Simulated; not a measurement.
# SiC (F-43m): Sc_Si, q = −1, part 2 of 2

Wanted: the geometry of Sc_Si at charge −1 in SiC (F-43m), and the states that it brings. We take a cell of 54 host atoms with 1 Si taken out and 1 Sc put in.

Plane-wave PAW DFT, r2SCAN; relaxation and single points of a defect supercell at fixed charge in a uniform background.

So far: The starting structure; Relaxation, r2SCAN.

## 3. Levels and charges at this geometry

Level of this step: plane-wave PAW DFT, r2SCAN; single point of a charged defect supercell on the structure relaxed with r2SCAN; PAW set soft_1.

This run also reports how far each state near the gap is spread.

File qm1.point/input.yaml:

```yaml
crystal:
  checkpoint: "../qm1.relax.run"
  host: checkpoint
total_charge: -1
basis:
  ecutwfc: 500
  xc_grid: 2
hamiltonian:
  xc: r2scan
  pseudopotentials: { kind: paw, paw: { folder: soft_1 } }
kpoints:
  mp_grid: { grid: [2, 2, 2], shift: [0.5, 0.5, 0.5] }
scf:
  occupations: { method: fixed }
  max_iter: 80
output:
  forces: true
  eigenvalues: true
  charged_corrections:
    epsilon: 7.06
    static_epsilon: 10.43
    defect_position: [0.333333, 0.666667, 0.666667]
  eigenstates: { localisation: true }
  populations: true
  band_densities: [{ bands: [v1, v1] }, { bands: [c1, c1] }]
  write_density: true
  write_potential: true
  volumetric_format: npy
checkpoint:
  read: "../qm1.relax.run"
  write: "../qm1.point.run"
  compress: false
  write_wavefunctions: false
  write_every: 100000
```

Run with:

```sh
dft run input.yaml --threads 4 --pin off --max-ram 7536MiB --backend cpu --events-out ev --progress --plain --runs-dir out
```

Numbers of over 12 decimals in the logs are rounded to 6 here.

Log:

```text
[...]
crystal.checkpoint: the structure is that of <dir>, a `relax` run, at its step 5: its result, under r2scan at a charge of -1 e; 54 atoms read, 0 with a starting moment; crystal.structure_sha256 for this input is
[...]
Crystal: 54 atoms, lattice volume = 558.142 Å³
Basis set: ecut = 500 eV, 14163 PW (Γ), exchange–correlation on 144×144×144 points (8 copies of the dense FFT grid, shifted against one another)
Bands: 166, of which v1, the nominal top of the filled ones, is band 112 counted from 1 (111 counted from 0)
Symmetry: 1 space group operations
[...]
k-points: 4 of 8 (time reversal used)
[...]
SCF iter   1: F=—  HF=-25554.564527 eV  |F-HF|=—  |Δ(HF+E_count)|=         —  Δρ=2.66e-6  dr2=3.42e-8  dr2_τ=7.29e-10  ethr=4.83e-11  ⟨swp⟩=3.0  Hψ=1552  notcnv=0
[...]
SCF iter   2: F=-25554.564527 eV  HF=-25554.564527 eV  |F-HF|=8.80e-9  |Δ(HF+E_count)|=   1.47e-8  Δρ=1.71e-6  dr2=1.45e-8  dr2_τ=2.88e-10  ethr=1.53e-11  ⟨swp⟩=7.2  Hψ=3221  notcnv=0
SCF 1 converged in 2 iterations: F = -25554.564527 eV  dr2 = 1.45e-8
[...]
SCF converged after 2 iterations
Free energy (F): -25554.564527 eV
[...]
Internal energy: -25554.564527 eV  (E = F + TS)
E sigma→0 (E₀):  -25554.564527 eV
Fermi energy:    9.767548 eV
[...]
--- Forces (eV/Å), atoms counted from 1 ---
  atom   1  Si    -0.00094622    -0.00142882    -0.00011062
  atom   2  C      0.00045363     0.00010886    -0.00101552
  [... 15 atoms left out ...]
  atom  18  C      0.00534139     0.00152865     0.00004822
  [... 2 atoms left out ...]
  atom  21  Si     0.00022833    -0.00048030     0.00054101
  [... 8 atoms left out ...]
  atom  30  C     -0.00057594     0.00709833    -0.00181482
  [... 2 atoms left out ...]
  atom  33  Si    -0.00263637    -0.00314219    -0.00409873
  atom  34  C     -0.00004157     0.00222472     0.00541766
  atom  35  Sc    -0.00315098    -0.00274807    -0.00114975
  atom  36  C      0.00454932     0.00899089     0.00444219
  [... 10 atoms left out ...]
  atom  47  Si    -0.00092870    -0.00206698    -0.00247645
  [... 3 atoms left out ...]
  atom  51  Si    -0.00028162    -0.00165442    -0.00109682
  [... 1 atom left out ...]
  atom  53  Si     0.00439793    -0.00315722    -0.00345232
  [... 1 atom left out ...]
  max |Σ_I F_I| component: 1.61e-3 eV/Å
--- Charged-cell corrections in eV (Makov–Payne, q = -1.000 e, ε = 7.060 of the electrons, 10.430 with the ions) ---
[...]
E_corr1          = +0.357746  (monopole, q²α_M/2εL)
  F Makov-Payne    = n/a  (the rows are of the electrons' constant alone; dft place-levels tells what screens the charge)
[...]
--- Band table (eV) ---
[...]
[... further k-points left out ...]
--- Löwdin populations: 54 sites ---
  site symbol       q [e]
     0     Si      2.9643
     1      C      4.9784
  [... 15 atoms left out ...]
    17      C      5.0417
  [... 2 atoms left out ...]
    20     Si      2.9572
  [... 8 atoms left out ...]
    29      C      5.0416
  [... 2 atoms left out ...]
    32     Si      2.9563
    33      C      5.0417
    34     Sc     10.0958
    35      C      5.0426
  [... 10 atoms left out ...]
    46     Si      2.9572
  [... 3 atoms left out ...]
    50     Si      2.9572
  [... 1 atom left out ...]
    52     Si      2.9564
  [... 1 atom left out ...]
  spilling = 0.009945 (of n_electrons = 224.000000)
--- Band densities, each state counted as filled ---
  window                                       electrons  max residual (eV)  cut levels
  bands: [v1, v1]                               2.000000             2.2e-9           1
  bands: [c1, c1]                               2.000000             1.5e-4           0
```

Run time: 20 s. Hardware: 4 threads of Arm Neoverse V2, shared host; peak memory 2.4 GiB; 76 s of CPU time.

From eigenstates.tsv, first k-point; energies on the run's zero. The participation number counts the atoms that a state is spread over, of 54; bands count from 0.

```tsv
spin	band	energy (eV)	occupation	participation	largest share on	share
both	106	8.780	2.00	35.5	C28	0.06
both	107	9.241	2.00	35.6	C10	0.05
both	108	9.241	2.00	35.6	C10	0.05
both	109	9.475	2.00	6.3	C36	0.36
both	110	9.685	2.00	9.7	C18	0.21
both	111	9.685	2.00	9.7	C30	0.25
both	112	12.360	0.00	49.4	Sc35	0.04
both	113	12.389	0.00	50.3	Si37	0.03
both	114	12.389	0.00	50.3	Si37	0.03
both	115	13.036	0.00	45.3	Sc35	0.07
both	116	13.036	0.00	45.3	Sc35	0.07
```

Under r2SCAN at the first k-point of a 2×2×2 shifted mesh, the highest filled state is spread over 10 of 54 atoms, and the lowest empty one, 2.68 eV above it, is spread over 49 of 54 atoms.

Löwdin populations of the atoms near the centre, and their excess over far atoms of the same element, which can also hold differences between inequivalent host sites (the log counts sites from 0):

```tsv
atom	distance from the centre (Å)	electrons	excess
Sc35	0.01	10.096	-
C34	2.07	5.042	0.061
C36	2.08	5.043	0.062
C30	2.08	5.042	0.061
C18	2.08	5.042	0.061
Si51	3.08	2.957	-0.005
Si21	3.09	2.957	-0.005
Si53	3.09	2.956	-0.006
```

Smooth density of the highest filled band in the ac plane at fractional y = 0.667, through the centre, with atoms of Si and Sc within 0.45 Å of it.

Values in Å⁻³, 13 rows by 16 columns, each cell a mean:
```
0.00 0.00 0.00 0.00 0.00 0.00 0.00 0.00 0.00 0.00 0.00 0.00 0.00 0.00 0.00 0.00
0.01 0.01 0.01 0.00 0.00 0.00 0.00 0.00 0.00 0.00 0.00 0.00 0.00 0.00 0.00 0.01
0.01 0.02 0.05 0.02 0.02 0.01 0.00 0.00 0.00 0.00 0.00 0.01 0.01 0.01 0.00 0.01
0.00 0.01 0.06 0.06 0.07 0.10 0.01 0.00 0.00 0.00 0.00 0.00 0.00 0.01 0.01 0.00
0.00 0.00 0.01 0.02 0.02 0.08 0.10 0.02 0.00 0.00 0.00 0.00 0.00 0.00 0.01 0.00
0.00 0.00 0.00 0.00 0.01 0.03 0.05 0.02 0.00 0.00 0.00 0.00 0.00 0.00 0.00 0.00
0.00 0.00 0.00 0.00 0.00 0.02 0.07 0.05 0.01 0.00 0.00 0.00 0.00 0.00 0.00 0.00
0.00 0.00 0.00 0.00 0.00 0.00 0.01 0.02 0.01 0.00 0.00 0.00 0.00 0.00 0.00 0.00
0.00 0.00 0.00 0.00 0.00 0.00 0.00 0.01 0.01 0.01 0.00 0.00 0.00 0.00 0.00 0.00
0.00 0.00 0.00 0.00 0.00 0.01 0.01 0.00 0.01 0.00 0.00 0.01 0.01 0.00 0.00 0.00
0.00 0.00 0.00 0.00 0.00 0.01 0.02 0.01 0.00 0.00 0.00 0.02 0.01 0.00 0.00 0.00
0.00 0.00 0.00 0.00 0.00 0.00 0.00 0.01 0.00 0.00 0.00 0.01 0.01 0.01 0.01 0.00
0.00 0.00 0.00 0.00 0.00 0.00 0.00 0.00 0.00 0.00 0.00 0.00 0.00 0.01 0.01 0.00
```
Columns run along a (9.2 Å), rows up along c (9.2 Å). Atoms in or near the plane, at fractional coordinates: Si at (0.00, 0.00), Si at (0.00, 0.33), Si at (0.00, 0.67), Si at (0.33, 0.00), Si at (0.33, 0.33), Sc at (0.33, 0.67), Si at (0.67, 0.00), Si at (0.67, 0.33), Si at (0.67, 0.67).

Smooth density of the lowest empty band in the ac plane at fractional y = 0.667, through the centre, with atoms of Si and Sc within 0.45 Å of it.

Values in units of 1e-2 Å⁻³, 13 rows by 16 columns, each cell a mean:
```
0.2 0.6 0.8 0.8 1.0 0.4 0.2 0.4 0.5 0.7 0.5 0.2 0.5 0.4 0.4 0.4
0.3 0.3 0.6 0.8 0.8 0.6 0.2 0.3 0.5 0.5 0.5 0.3 0.4 0.4 0.5 0.5
0.3 0.1 0.2 0.4 0.6 0.4 0.2 0.2 0.3 0.4 0.4 0.3 0.4 0.3 0.4 0.5
0.2 0.3 0.4 0.3 1.2 1.7 0.7 0.3 0.2 0.2 0.2 0.2 0.3 0.3 0.2 0.2
0.2 0.8 1.0 0.8 0.9 2.1 1.3 0.5 0.7 0.8 0.4 0.2 0.5 0.5 0.5 0.4
0.3 0.4 1.0 1.2 1.1 0.7 0.6 0.5 0.8 0.9 0.7 0.2 0.5 0.6 0.6 0.6
0.3 0.2 0.4 0.9 1.2 0.8 0.3 0.2 0.5 0.8 0.6 0.2 0.2 0.4 0.5 0.4
0.2 0.2 0.2 0.2 0.6 0.6 0.2 0.1 0.2 0.5 0.5 0.2 0.2 0.2 0.2 0.3
0.1 0.2 0.3 0.4 0.4 0.1 0.2 0.4 0.4 0.3 0.2 0.2 0.4 0.5 0.5 0.3
0.3 0.3 0.5 0.6 0.7 0.3 0.2 0.4 0.5 0.5 0.3 0.2 0.5 0.6 0.7 0.7
0.4 0.2 0.4 0.6 0.6 0.4 0.2 0.3 0.4 0.5 0.3 0.2 0.2 0.4 0.6 0.6
0.3 0.2 0.2 0.4 0.6 0.4 0.3 0.4 0.3 0.4 0.4 0.3 0.3 0.2 0.3 0.5
0.1 0.2 0.3 0.3 0.3 0.2 0.2 0.3 0.3 0.3 0.2 0.2 0.3 0.2 0.2 0.2
```
Columns run along a (9.2 Å), rows up along c (9.2 Å). Atoms in or near the plane, at fractional coordinates: Si at (0.00, 0.00), Si at (0.00, 0.33), Si at (0.00, 0.67), Si at (0.33, 0.00), Si at (0.33, 0.33), Sc at (0.33, 0.67), Si at (0.67, 0.00), Si at (0.67, 0.33), Si at (0.67, 0.67).

Valence density in the ac plane at fractional y = 0.667, through the centre, with atoms of Si and Sc within 0.45 Å of it. It is the smooth field of the valence electrons, not physical close to the nuclei.

Values in e/Å³, 13 rows by 16 columns, each cell a mean:
```
0.3 0.3 0.2 0.2 0.2 0.3 0.3 0.3 0.2 0.2 0.3 0.3 0.3 0.2 0.2 0.3
0.6 0.6 0.3 0.1 0.1 0.4 0.7 0.5 0.2 0.1 0.3 0.6 0.5 0.2 0.1 0.3
0.6 0.9 0.6 0.3 0.4 0.4 0.6 0.8 0.6 0.3 0.3 0.7 0.9 0.6 0.3 0.3
0.4 0.7 0.6 0.6 3.4 4.4 1.2 0.6 0.6 0.5 0.3 0.5 0.8 0.7 0.6 0.3
0.2 0.3 0.3 0.2 2.4 6.7 3.9 0.4 0.2 0.3 0.2 0.2 0.3 0.3 0.3 0.2
0.5 0.5 0.2 0.1 0.2 0.9 1.2 0.3 0.1 0.1 0.3 0.5 0.4 0.2 0.1 0.2
0.5 0.8 0.6 0.3 0.2 0.3 0.6 0.5 0.3 0.2 0.3 0.7 0.8 0.5 0.2 0.2
0.5 0.8 0.9 0.6 0.3 0.4 0.7 0.8 0.7 0.4 0.3 0.6 0.9 0.8 0.5 0.3
0.2 0.4 0.4 0.4 0.3 0.2 0.4 0.5 0.5 0.4 0.2 0.3 0.4 0.4 0.4 0.2
0.4 0.4 0.2 0.1 0.2 0.4 0.4 0.3 0.2 0.2 0.3 0.4 0.3 0.2 0.1 0.3
0.5 0.8 0.4 0.2 0.2 0.4 0.8 0.6 0.2 0.1 0.3 0.7 0.7 0.3 0.1 0.2
0.5 0.9 0.9 0.5 0.3 0.4 0.8 0.9 0.6 0.4 0.3 0.7 1.0 0.8 0.4 0.3
0.3 0.6 0.6 0.6 0.3 0.2 0.5 0.6 0.6 0.4 0.2 0.4 0.6 0.6 0.5 0.2
```
Columns run along a (9.2 Å), rows up along c (9.2 Å). Atoms in or near the plane, at fractional coordinates: Si at (0.00, 0.00), Si at (0.00, 0.33), Si at (0.00, 0.67), Si at (0.33, 0.00), Si at (0.33, 0.33), Sc at (0.33, 0.67), Si at (0.67, 0.00), Si at (0.67, 0.33), Si at (0.67, 0.67).

From the caveats of place-levels on the r2SCAN run of this state at a 2×2×2 shifted mesh, each cut to its opening words:

- charge −1: it parts from the run at its places by a charge that spreads by about 1.7 Å along one vector (1.3 Å or more is wide), by its potential at epsilon 7.06, taken [...]
- charge −1: its alignment with the host at atomic sites is doubtful: the mean over the far sites moves by +0.2283 eV from their farther parts to their nearer, more than [...]

## 4. Results

```json
{
 "charge": "−1",
 "total moment": "none, the run has no spin polarisation",
 "energy gained in the first finished relaxation of this state as set up": "4.15 eV, from the randomly displaced start",
 "largest displacement from the ideal sites": "0.19 Å",
 "neighbours of Sc35": "C 2.08, C 2.08, C 2.08, C 2.08, Si 3.09, Si 3.09, Si 3.09, Si 3.09, Si 3.09, Si 3.09, Si 3.09, Si 3.09, Si 3.09, Si 3.09 Å",
 "move of Sc35 off its site": "0.00 Å",
 "highest filled state at the first k-point": "spread over 10 of 54 atoms",
 "lowest empty state at the first k-point": "2.68 eV above it, spread over 49 of 54 atoms"
}
```

What this shows: At charge −1 the cell relaxes by 4.15 eV from its start (a figure that depends in part on that start) in its first finished relaxation; after the last one (r2SCAN) atoms stand up to 0.19 Å from the ideal sites; at the first k-point the highest filled state is spread over 10 of 54 atoms and the lowest empty one lies 2.68 eV above it. place-levels (r2SCAN) holds charge −1 at 0 μB (lowest) and 2 μB (1.94 eV over the lowest), and puts (0/−1) at 0.50 eV above the valence top, with a gap of 1.71 eV. The energy fell by 4.151 eV from the randomly displaced start; against the sites as typed, C36 ends farthest off, by 0.19 Å, once the mean shift is taken out. Against a neutral run at the same places, place-levels reads the difference in charge as wide (1.70 Å where it is widest against the cell, wide from 1.31 Å); the carrier so read can be that of either run. What this leaves open: r2SCAN makes the gap too small and tends to spread out bound carriers.

[Logs are printed without paths, hosts, clocks, repeated set-up lines and the standing remarks that a program may print on its own settings, such as how far it seeks lower states.]

[Hosts, paths, dates, database ids (printed as entryN), source tags and the programs' standing remarks are cut or masked in the printed files.]

[A defect's name tells the site on which it was built; relaxed atoms can leave that site.]

[For some hosts the program warned that the k-mesh of the response run may be too coarse for force constants and the static dielectric constant; such warnings are not shown here.]
